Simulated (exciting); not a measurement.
# TlBr: the Br K edge from the Bethe–Salpeter equation, part 2 of 2

How far do the exchange and direct terms reshape the Br K edge of TlBr?

exciting sodium; X-ray absorption, core-level Bethe-Salpeter equation, exchange and statically screened direct term, Tamm-Dancoff, all-electron LAPW+lo PBE.

So far. Step 3 (A richer basis for the empty states): Against the first ground state the total energy moves by -3 meV an atom and the gap by 0.00 eV.

## (4) Screening, kernels and BSE for Br atom 2

The absorber has 8 Tl at 3.45 Å (cubic, site symmetry m-3m).

The input, input.xml:

```
<input>
  <title>TlBr</title>
  <structure speciespath="." autormt="false" epslat="1.0e-5">
    <crystal>
      <basevect>7.5211099746 0.0000000000 0.0000000000</basevect>
      <basevect>0.0000000000 7.5211099746 0.0000000000</basevect>
      <basevect>0.0000000000 0.0000000000 7.5211099746</basevect>
    </crystal>
    <species speciesfile="Tl.xml" rmt="2.300">
      <atom coord="0.0000000000 0.0000000000 0.0000000000"/>
    </species>
    <species speciesfile="Br.xml" rmt="2.300">
      <atom coord="0.5000000000 0.5000000000 0.5000000000"/>
    </species>
  </structure>
  <groundstate do="skip" xctype="GGA_PBE" ngridk="4 4 4" rgkmax="7" gmaxvr="14" nempty="8" swidth="0.001" maxscl="100" epsengy="1e-5"/>
  <xs xstype="BSE" ngridk="4 4 4" ngridq="4 4 4" vkloff="0.097 0.273 0.493" rgkmax="7" nempty="27" gqmax="3" lmaxapwwf="5" lmaxemat="2" broad="0.04630" tevout="true">
    <energywindow intv="488.623 490.240" points="439"/>
    <screening screentype="full" nempty="48"/>
    <BSE xas="true" xasspecies="2" xasatom="1" xasedge="K" bsetype="singlet" nstlxas="1 23"/>
    <qpointset>
      <qpoint>0 0 0</qpoint>
    </qpointset>
    <plan>
      <doonly task="xsgeneigvec"/>
      <doonly task="writepmatxs"/>
      <doonly task="scrgeneigvec"/>
      <doonly task="scrwritepmat"/>
      <doonly task="screen"/>
      <doonly task="scrcoulint"/>
      <doonly task="exccoulint"/>
    </plan>
  </xs>
</input>
```

The input, input.xml for the last start (plan only):

```
  <plan>
    <doonly task="bse"/>
  </plan>
```

On the command line:

```console
$ OMP_NUM_THREADS=1 mpirun -n 2 exciting
$ OMP_NUM_THREADS=2 exciting
```

Numbers of over 12 decimals in the logs are rounded to 6 here.

Log:

```text
| EXCITING SODIUM started for task xsgeneigvec ( 301)                          =
One-shot GS runs for BSE calculations
One-shot GS runs for k+qmt/2 grids
Info(xsgeneigvec): Generating eigenvectors for Q-point      1
Info(xsgeneigvec): Generation of eigenvectors finished
| EXCITING SODIUM started for task writepmatxs ( 320)                          =
Info(writepmatxs): Momentum matrix elements finished
| EXCITING SODIUM started for task scrgeneigvec ( 401)                         =
One-shot GS runs for BSE calculations
One-shot GS runs for k+qmt/2 grids
Info(xsgeneigvec): Generating eigenvectors for Q-point      1
Using screening GS parameters.
Info(xsgeneigvec): Generation of eigenvectors finished
| EXCITING SODIUM started for task scrwritepmat ( 420)                         =
Info(writepmatxs): Momentum matrix elements finished
Info(scrwritepmat): Momentum matrix elements for screening finished
| EXCITING SODIUM started for task screen ( 430)                               =
Info(screenlauncher): Calculating screening for unshifted q-grid.
Info(screenlauncher): Number of q points:      10
Info(screenlauncher): lowest (partially)  unoccupied state:     19
Info(screenlauncher): highest (partially) occupied state  :     18
Info(screenlauncher): number of occupied states considered:   18
Info(screenlauncher): number of unoccupied states considered:   49
Info(screenlauncher): Starting loop over q-points
Info(screenlauncher): Screening for unshifted q-grid finished
Info(screenlauncher): Screening finished
| EXCITING SODIUM started for task scrcoulint ( 440)                           =
Info(scrcoulintlauncher): Setting up screened Coulomb interaction matrix W.
Info(scrcoulintlauncher): Using momentum transfer vectors from list :   1 to  1
Info(scrcoulintlauncher): Calculating screened Coulomb interaction matrix W
Info(scrcoulintlauncher): Momentum transfer list index: iqmt=  1
Info(scrcoulintlauncher): Momentum transfer: vqmtl=   0.000   0.000   0.000
Info(scrcoulintlauncher): Calculating RR block of W
Info(scrcoulint): Inspecting occupations...
Info(setranges_modxs): Number of non-reduced k-points:       64
Info(setranges_modxs): Number of states considered:       46
Info(setranges_modxs): Number of (partially) occupied states:       18
Info(setranges_modxs): Highest (partially) occupied states:       18
Info(setranges_modxs): Number of (partially) unoccupied states:       28
Info(setranges_modxs): Lowest (partially) unoccupied states:       19
Info(scrcoulint): Selecting transitions...
Info(select_transitions): Inspecting transitions in the  band interval:
  lowest occupied state:   1
  highest occupied state:   2
  lowest unoccupied state:  19
  highest unoccupied state:  41
  Opening gap with a scissor of:      0.000/H      0.000/eV
Info(select_transitions): Number of participating transitions:    2944
Info(scrcoulint): Size of file SCCLI will be about     0.065584 GB
Info(scrcoulint): Using q-grid
Info(scrcoulint): Number of reduced q-points:     10
Info(scrcoulint): Number of non-reduced q-points:     64
Info(scrcoulint): Calculating W(G1,G2,qr) fourier coefficients
Info(scrcoulint): Calculating W matrix elements
Info(scrcoulintlauncher): Screened coulomb interaction finished for iqmt=   1
| EXCITING SODIUM started for task exccoulint ( 441)                           =
Info(exccoulintlauncher): Setting up exchange interaction matrix V.
Info(exccoulintlauncher): Using momentum transfer vectors from list :   1 to  1
Info(exccoulintlauncher):Calculating exchange interaction matrix V
Info(exccoulintlauncher): Momentum transfer list index: iqmt=  1
Info(exccoulintlauncher): Momentum transfer: vqmtl=   0.000   0.000   0.000
Info(exccoulintlauncher): Calculating RR block of V
Info(exccoulint): Inspecting occupations...
Info(setranges_modxs): Number of non-reduced k-points:       64
Info(setranges_modxs): Number of states considered:       46
Info(setranges_modxs): Number of (partially) occupied states:       18
Info(setranges_modxs): Highest (partially) occupied states:       18
Info(setranges_modxs): Number of (partially) unoccupied states:       28
Info(setranges_modxs): Lowest (partially) unoccupied states:       19
Info(exccoulint): Selecting transitions...
Info(select_transitions): Inspecting transitions in the  band interval:
  lowest occupied state:   1
  highest occupied state:   2
  lowest unoccupied state:  19
  highest unoccupied state:  41
  Opening gap with a scissor of:      0.000/H      0.000/eV
Info(select_transitions): Number of participating transitions:    2944
Info(exccoulint): Size of file EXCLI will be about     0.065584 GB
Info(exccoulint): Generating plane wave matrix elements for momentum transfer iqmt=   1
  Timing (in seconds)	   :    1029.041
Info(exccoulint): Generating V matrix elements
Info(exccoulint): Zeroing Coulomb potential at G+qmt index:  1
Info(exccoulintlauncher): Exchange interaction finished for iqmt=   1
| EXCITING SODIUM started for task bse ( 445)                                  =
Info(bselauncher): Init time:    1.838959
Info(bselauncher): Setting up and diagonalizing BSE Hamiltonian.
Info(bselauncher): Using momentum transfer vectors from list :   1 to  1
Info(bselauncher): Distributing qmt-points over   1 processes.
Info(bselauncher): BSE type: singlet
Info(bselauncher): Momentum transfer list index: iqmt=  1
Info(bselauncher): Momentum transfer: vqmtl=   0.000   0.000   0.000
Info(bse): Inspecting occupations...
Info(setranges_modxs): Number of non-reduced k-points:       64
Info(setranges_modxs): Number of states considered:       46
Info(setranges_modxs): Number of (partially) occupied states:       18
Info(setranges_modxs): Highest (partially) occupied states:       18
Info(setranges_modxs): Number of (partially) unoccupied states:       28
Info(setranges_modxs): Lowest (partially) unoccupied states:       19
Info(select_transitions): Inspecting transitions in the  band interval:
  lowest occupied state:   1
  highest occupied state:   2
  lowest unoccupied state:  19
  highest unoccupied state:  41
  Opening gap with a scissor of:      0.000/H      0.000/eV
Info(select_transitions): Number of participating transitions:    2944
Info(bse): Selecting transitions...
Info(bse):bsegap (eV): 13308.670811
Info(bse): Assembling BSE matrix
  RR/RA blocks of global BSE-Hamiltonian:
  Size of the Hamiltonian:    2944
  Number of k-points:      64
  Distributing matrix to   1 processes
  Local matrix shape   2944 x  2944
Info(bse): max local RAM needed for BSE matrices ~     0.129150 GB
Info(setup_bse_block): Setting up RR part of hamiltonian
Info(setup_bse_block): Singlet spin state
Info(bse): Diagonalizing RR Hamiltonian (TDA)
Info(bse): Invoking Lapack routine ZHEEVR
      2944 eigen solutions found in the interval:
         i1=       1 i2=    2944
Info(bse): Writing excition energies and oscillator strengths to text file.
Info(makespectrum_dist): Making spectrum using formula for coupling with time reversed AR basis.
Info(makespectrum_dist): Using formalism for vanishing momentum transfer.
Info(writederived): Writing quantities derived from the macroscopic dielectric function.
Info(bselauncher): Spectrum finished for iqmt=  1
Info(bselauncher): All done for BSE type singlet
```

It took 27 min on 2 MPI ranks of Intel Xeon at 2.70GHz, shared host.

Wall time by task: xsgeneigvec 11 s, writepmatxs 18 s, scrgeneigvec 6.1 s, scrwritepmat 5.8 s, screen 2.4 min, scrcoulint 6.1 min, exccoulint 17 min, bse 50 s.

The Br K spectrum of Br atom 2 (energy from the Kohn–Sham onset, core level to the lowest empty state found on the meshes used, 13308.11 eV; the ground-state mesh sets it, and the shifted mesh has its lowest transition 0.56 eV above it; Im ε scaled to the maximum of the singlet run; cut below the end of the band set):

| E (eV) | Im ε |
| --- | --- |
| -9.5 | 0.03 |
| -9.0 | 0.03 |
| -8.5 | 0.03 |
| -8.0 | 0.03 |
| -7.5 | 0.04 |
| -7.0 | 0.04 |
| -6.5 | 0.04 |
| -6.0 | 0.05 |
| -5.5 | 0.06 |
| -5.0 | 0.06 |
| -4.5 | 0.07 |
| -4.0 | 0.09 |
| -3.5 | 0.10 |
| -3.0 | 0.12 |
| -2.5 | 0.15 |
| -2.0 | 0.19 |
| -1.5 | 0.25 |
| -1.0 | 0.35 |
| -0.5 | 0.49 |
| 0.0 | 0.68 |
| 0.5 | 0.89 |
| 1.0 | 0.99 |
| 1.5 | 0.97 |
| 2.0 | 0.87 |
| 2.5 | 0.77 |
| 3.0 | 0.68 |
| 3.5 | 0.59 |
| 4.0 | 0.51 |
| 4.5 | 0.44 |
| 5.0 | 0.40 |
| 5.5 | 0.40 |
| 6.0 | 0.44 |
| 6.5 | 0.48 |
| 7.0 | 0.52 |
| 7.5 | 0.57 |
| 8.0 | 0.63 |
| 8.5 | 0.67 |
| 9.0 | 0.65 |
| 9.5 | 0.61 |
| 10.0 | 0.57 |
| 10.5 | 0.54 |
| 11.0 | 0.52 |
| 11.5 | 0.53 |
| 12.0 | 0.55 |
| 12.5 | 0.60 |
| 13.0 | 0.68 |
| 13.5 | 0.75 |
| 14.0 | 0.80 |
| 14.5 | 0.80 |
| 15.0 | 0.77 |
| 15.5 | 0.71 |
| 16.0 | 0.66 |
| 16.5 | 0.61 |
| 17.0 | 0.57 |
| 17.5 | 0.54 |
| 18.0 | 0.50 |
| 18.5 | 0.46 |
| 19.0 | 0.42 |
| 19.5 | 0.39 |

Maxima (height): 1.1 eV (1.00), 8.5 eV (0.67) and 14.3 eV (0.81).

The Hamiltonian has 2944 rows. The lowest groups of eigenvalues and the brightest ones, on the scale above (the program counts from the shifted mesh's onset, 0.56 eV higher). Core spinors bring spin-forbidden partners, so dark means forbidden by spin or by symmetry, and the shifted mesh splits states that symmetry would keep together:

| energy (eV) | states within 10 meV | relative strength |
| --- | --- | --- |
| 0.093 | 2 | 0.068 |
| 0.145 | 2 | 0.012 |
| 0.166 | 2 | 0.026 |
| 0.252 | 4 | 0.72 |
| 0.277 | 2 | 0.069 |
| 0.337 | 2 | 0.0020 |
| 0.658 | 2 | 1.00 |
| 0.700 | 2 | 0.72 |
| 0.931 | 2 | 0.95 |
| 1.066 | 4 | 0.47 |
| 1.381 | 4 | 0.48 |
| 2.615 | 4 | 0.60 |

## (5) Independent particles

input.xml: that of step 4 with these lines changed.

```diff
@@ -19,3 +19,3 @@
     <screening screentype="full" nempty="48"/>
-    <BSE xas="true" xasspecies="2" xasatom="1" xasedge="K" bsetype="singlet" nstlxas="1 23"/>
+    <BSE xas="true" xasspecies="2" xasatom="1" xasedge="K" bsetype="IP" nstlxas="1 23"/>
     <qpointset>
@@ -24,9 +24,3 @@
     <plan>
-      <doonly task="xsgeneigvec"/>
-      <doonly task="writepmatxs"/>
-      <doonly task="scrgeneigvec"/>
-      <doonly task="scrwritepmat"/>
-      <doonly task="screen"/>
-      <doonly task="scrcoulint"/>
-      <doonly task="exccoulint"/>
+      <doonly task="bse"/>
     </plan>
```

On the command line:

```console
$ OMP_NUM_THREADS=2 exciting
```

Log:

```text
| EXCITING SODIUM started for task bse ( 445)                                  =
Info(bselauncher): Init time:    2.048333
Info(bselauncher): Setting up and diagonalizing BSE Hamiltonian.
Info(bselauncher): Using momentum transfer vectors from list :   1 to  1
Info(bselauncher): Distributing qmt-points over   1 processes.
Info(bselauncher): BSE type: IP
Info(bselauncher): Momentum transfer list index: iqmt=  1
Info(bselauncher): Momentum transfer: vqmtl=   0.000   0.000   0.000
Info(bse): Inspecting occupations...
Info(setranges_modxs): Number of non-reduced k-points:       64
[...]
highest unoccupied state:  41
  Opening gap with a scissor of:      0.000/H      0.000/eV
Info(select_transitions): Number of participating transitions:    2944
Info(bse): Selecting transitions...
Info(bse):bsegap (eV): 13308.670811
Info(bse): IP requested, nothing much to do
Info(bse): Writing excition energies and oscillator strengths to text file.
Info(makespectrum_dist): Making spectrum using formula for coupling with time reversed AR basis.
Info(makespectrum_dist): Using formalism for vanishing momentum transfer.
Info(writederived): Writing quantities derived from the macroscopic dielectric function.
Info(bselauncher): Spectrum finished for iqmt=  1
Info(bselauncher): All done for BSE type IP
```

Run time: 3 s. Hardware: 2 threads.

Maxima (height): 2.7 eV (0.70), 9.7 eV (0.59) and 16.0 eV (0.85). Against the singlet run the r.m.s. difference is 35 %. Moving the earlier curve by +1.6 eV leaves 19 %. The highest maximum lies at 16.0 eV (0.85), against 1.1 eV (1.00).

## (6) Exchange alone

input.xml: that of step 5 with these lines changed.

```diff
@@ -19,3 +19,3 @@
     <screening screentype="full" nempty="48"/>
-    <BSE xas="true" xasspecies="2" xasatom="1" xasedge="K" bsetype="IP" nstlxas="1 23"/>
+    <BSE xas="true" xasspecies="2" xasatom="1" xasedge="K" bsetype="RPA" nstlxas="1 23"/>
     <qpointset>
```

On the command line:

```console
$ OMP_NUM_THREADS=2 exciting
```

Log:

```text
| EXCITING SODIUM started for task bse ( 445)                                  =
Info(bselauncher): Init time:    1.841208
Info(bselauncher): Setting up and diagonalizing BSE Hamiltonian.
Info(bselauncher): Using momentum transfer vectors from list :   1 to  1
Info(bselauncher): Distributing qmt-points over   1 processes.
Info(bselauncher): BSE type: RPA
Info(bselauncher): Momentum transfer list index: iqmt=  1
Info(bselauncher): Momentum transfer: vqmtl=   0.000   0.000   0.000
Info(bse): Inspecting occupations...
Info(setranges_modxs): Number of non-reduced k-points:       64
[...]
Info(setup_bse_block): Setting up RR part of hamiltonian
Info(setup_bse_block): Using RPA approximation
Info(bse): Diagonalizing RR Hamiltonian (TDA)
Info(bse): Invoking Lapack routine ZHEEVR
      2944 eigen solutions found in the interval:
         i1=       1 i2=    2944
Info(bse): Writing excition energies and oscillator strengths to text file.
Info(makespectrum_dist): Making spectrum using formula for coupling with time reversed AR basis.
Info(makespectrum_dist): Using formalism for vanishing momentum transfer.
Info(writederived): Writing quantities derived from the macroscopic dielectric function.
Info(bselauncher): Spectrum finished for iqmt=  1
Info(bselauncher): All done for BSE type RPA
```

Wall time 54 s (2 threads).

Maxima (height): 2.7 eV (0.70), 9.7 eV (0.59) and 16.0 eV (0.85). The spectrum is that of the independent-particle run within 1 %.

## (7) Coarser mesh

Changed against the first singlet run: k mesh from 4×4×4 to 2×2×2.

input.xml: that of step 6 with these lines changed.

```diff
@@ -16,6 +16,6 @@
   <groundstate do="skip" xctype="GGA_PBE" ngridk="4 4 4" rgkmax="7" gmaxvr="14" nempty="8" swidth="0.001" maxscl="100" epsengy="1e-5"/>
-  <xs xstype="BSE" ngridk="4 4 4" ngridq="4 4 4" vkloff="0.097 0.273 0.493" rgkmax="7" nempty="27" gqmax="3" lmaxapwwf="5" lmaxemat="2" broad="0.04630" tevout="true">
+  <xs xstype="BSE" ngridk="2 2 2" ngridq="2 2 2" vkloff="0.097 0.273 0.493" rgkmax="7" nempty="27" gqmax="3" lmaxapwwf="5" lmaxemat="2" broad="0.04630" tevout="true">
     <energywindow intv="488.623 490.240" points="439"/>
     <screening screentype="full" nempty="48"/>
-    <BSE xas="true" xasspecies="2" xasatom="1" xasedge="K" bsetype="RPA" nstlxas="1 23"/>
+    <BSE xas="true" xasspecies="2" xasatom="1" xasedge="K" bsetype="singlet" nstlxas="1 23"/>
     <qpointset>
@@ -24,3 +24,9 @@
     <plan>
-      <doonly task="bse"/>
+      <doonly task="xsgeneigvec"/>
+      <doonly task="writepmatxs"/>
+      <doonly task="scrgeneigvec"/>
+      <doonly task="scrwritepmat"/>
+      <doonly task="screen"/>
+      <doonly task="scrcoulint"/>
+      <doonly task="exccoulint"/>
     </plan>
```

The input, input.xml for the last start (plan only):

```
  <plan>
    <doonly task="bse"/>
  </plan>
```

On the command line:

```console
$ OMP_NUM_THREADS=1 mpirun -n 2 exciting
$ OMP_NUM_THREADS=2 exciting
```

Log:

```text
| EXCITING SODIUM started for task xsgeneigvec ( 301)                          =
One-shot GS runs for BSE calculations
One-shot GS runs for k+qmt/2 grids
Info(xsgeneigvec): Generating eigenvectors for Q-point      1
Info(xsgeneigvec): Generation of eigenvectors finished
| EXCITING SODIUM started for task writepmatxs ( 320)                          =
Info(writepmatxs): Momentum matrix elements finished
| EXCITING SODIUM started for task scrgeneigvec ( 401)                         =
One-shot GS runs for BSE calculations
One-shot GS runs for k+qmt/2 grids
[...]
Info(setup_bse_block): Setting up RR part of hamiltonian
Info(setup_bse_block): Singlet spin state
Info(bse): Diagonalizing RR Hamiltonian (TDA)
Info(bse): Invoking Lapack routine ZHEEVR
       368 eigen solutions found in the interval:
         i1=       1 i2=     368
Info(bse): Writing excition energies and oscillator strengths to text file.
Info(makespectrum_dist): Making spectrum using formula for coupling with time reversed AR basis.
Info(makespectrum_dist): Using formalism for vanishing momentum transfer.
Info(writederived): Writing quantities derived from the macroscopic dielectric function.
Info(bselauncher): Spectrum finished for iqmt=  1
Info(bselauncher): All done for BSE type singlet
```

The job ended after 2.9 min (2 MPI ranks).

Wall time by task: xsgeneigvec 6.3 s, writepmatxs 5.3 s, scrgeneigvec 2.6 s, scrwritepmat 4.1 s, screen 12 s, scrcoulint 10 s, exccoulint 2.1 min, bse 2 s.

These settings are cheaper. The spectrum differs from the singlet run by 8 % r.m.s. The highest maximum lies at 0.7 eV (0.94), against 1.1 eV (1.00). The first bright state moves from 0.09 to 0.42 eV. The lowest bare transition of this run lies at 1.34 eV, against 0.56. A coarse mesh samples few band energies, and it inflates the long-range part of the attraction.

| E (eV) | first run | this run |
| --- | --- | --- |
| -10.0 | 0.02 | 0.02 |
| -9.0 | 0.03 | 0.03 |
| -8.0 | 0.03 | 0.03 |
| -7.0 | 0.04 | 0.04 |
| -6.0 | 0.05 | 0.05 |
| -5.0 | 0.06 | 0.07 |
| -4.0 | 0.09 | 0.09 |
| -3.0 | 0.12 | 0.13 |
| -2.0 | 0.19 | 0.21 |
| -1.0 | 0.35 | 0.39 |
| 0.0 | 0.68 | 0.76 |
| 1.0 | 0.99 | 0.92 |
| 2.0 | 0.87 | 0.82 |
| 3.0 | 0.68 | 0.70 |
| 4.0 | 0.51 | 0.51 |
| 5.0 | 0.40 | 0.41 |
| 6.0 | 0.44 | 0.46 |
| 7.0 | 0.52 | 0.54 |
| 8.0 | 0.63 | 0.64 |
| 9.0 | 0.65 | 0.56 |
| 10.0 | 0.57 | 0.46 |
| 11.0 | 0.52 | 0.47 |
| 12.0 | 0.55 | 0.56 |
| 13.0 | 0.68 | 0.76 |
| 14.0 | 0.80 | 0.88 |
| 15.0 | 0.77 | 0.79 |
| 16.0 | 0.66 | 0.66 |
| 17.0 | 0.57 | 0.59 |
| 18.0 | 0.50 | 0.52 |
| 19.0 | 0.42 | 0.41 |

## (8) The levels of theory side by side

| level | curve passes 0.15 (eV) | highest maximum (eV) | its height |
| --- | --- | --- | --- |
| IP | -0.8 | 16.0 | 0.85 |
| RPA | -0.8 | 16.0 | 0.85 |
| singlet | -2.5 | 1.1 | 1.00 |

| E (eV) | IP | RPA | singlet |
| --- | --- | --- | --- |
| -9.0 | 0.02 | 0.02 | 0.03 |
| -8.0 | 0.02 | 0.02 | 0.03 |
| -7.0 | 0.03 | 0.03 | 0.04 |
| -6.0 | 0.03 | 0.03 | 0.05 |
| -5.0 | 0.04 | 0.04 | 0.06 |
| -4.0 | 0.05 | 0.05 | 0.09 |
| -3.0 | 0.07 | 0.07 | 0.12 |
| -2.0 | 0.09 | 0.09 | 0.19 |
| -1.0 | 0.14 | 0.14 | 0.35 |
| 0.0 | 0.25 | 0.25 | 0.68 |
| 1.0 | 0.45 | 0.45 | 0.99 |
| 2.0 | 0.66 | 0.66 | 0.87 |
| 3.0 | 0.70 | 0.70 | 0.68 |
| 4.0 | 0.62 | 0.62 | 0.51 |
| 5.0 | 0.45 | 0.45 | 0.40 |
| 6.0 | 0.35 | 0.35 | 0.44 |
| 7.0 | 0.37 | 0.37 | 0.52 |
| 8.0 | 0.44 | 0.44 | 0.63 |
| 9.0 | 0.55 | 0.55 | 0.65 |
| 10.0 | 0.59 | 0.59 | 0.57 |
| 11.0 | 0.52 | 0.52 | 0.52 |
| 12.0 | 0.49 | 0.49 | 0.55 |
| 13.0 | 0.52 | 0.52 | 0.68 |
| 14.0 | 0.64 | 0.64 | 0.80 |
| 15.0 | 0.79 | 0.79 | 0.77 |
| 16.0 | 0.85 | 0.85 | 0.66 |
| 17.0 | 0.82 | 0.82 | 0.57 |
| 18.0 | 0.78 | 0.78 | 0.50 |
| 19.0 | 0.71 | 0.71 | 0.42 |

## (9) Outcome

| Quantity | Value |
| --- | --- |
| absorber and edge | Br K, atom 2 |
| surroundings | 8 Tl at 3.45 Å (cubic, site symmetry m-3m) |
| first bright state | 0.09 eV from the Kohn–Sham onset, on this mesh |
| highest maximum | 1.1 eV |
| cost of the BSE run | 27 min on 2 MPI ranks of Intel Xeon at 2.70GHz, shared host; the last task ran on as many threads |

Is a core exciton bound? Undecided on this mesh: the first bright state (over 5 % of the brightest) lies at 0.09 eV from the Kohn–Sham onset and at -0.47 eV from the lowest bare transition of its own mesh. Exchange alone changes the independent-particle spectrum by 0.0 % r.m.s. Binding energies aren't converged on 64 k points, and fine structure above the first lines is partly noise of the mesh. Exchange and the short-range direct term aren't converged in the kernel cutoff. The zero comes from the unshifted 4×4×4 ground-state mesh; it is exact only where the band minimum lies on that mesh. The Kohn–Sham onset, 13308 eV, is no photon energy: the scale needs a rigid shift. Bands and screening come from semilocal DFT, whose small gap overscreens. Vibrations and energy-dependent lifetimes are left out. The structure is a published determination, not relaxed.

[Banner, clock and machine lines of the logs are left out without a mark of their own.]

[Logs are printed without paths, hosts, clocks, repeated set-up lines and the standing remarks that a program may print on its own settings, such as how far it seeks lower states.]

[Hosts, paths, dates, database ids (printed as entryN), source tags and the programs' standing remarks are cut or masked in the printed files.]
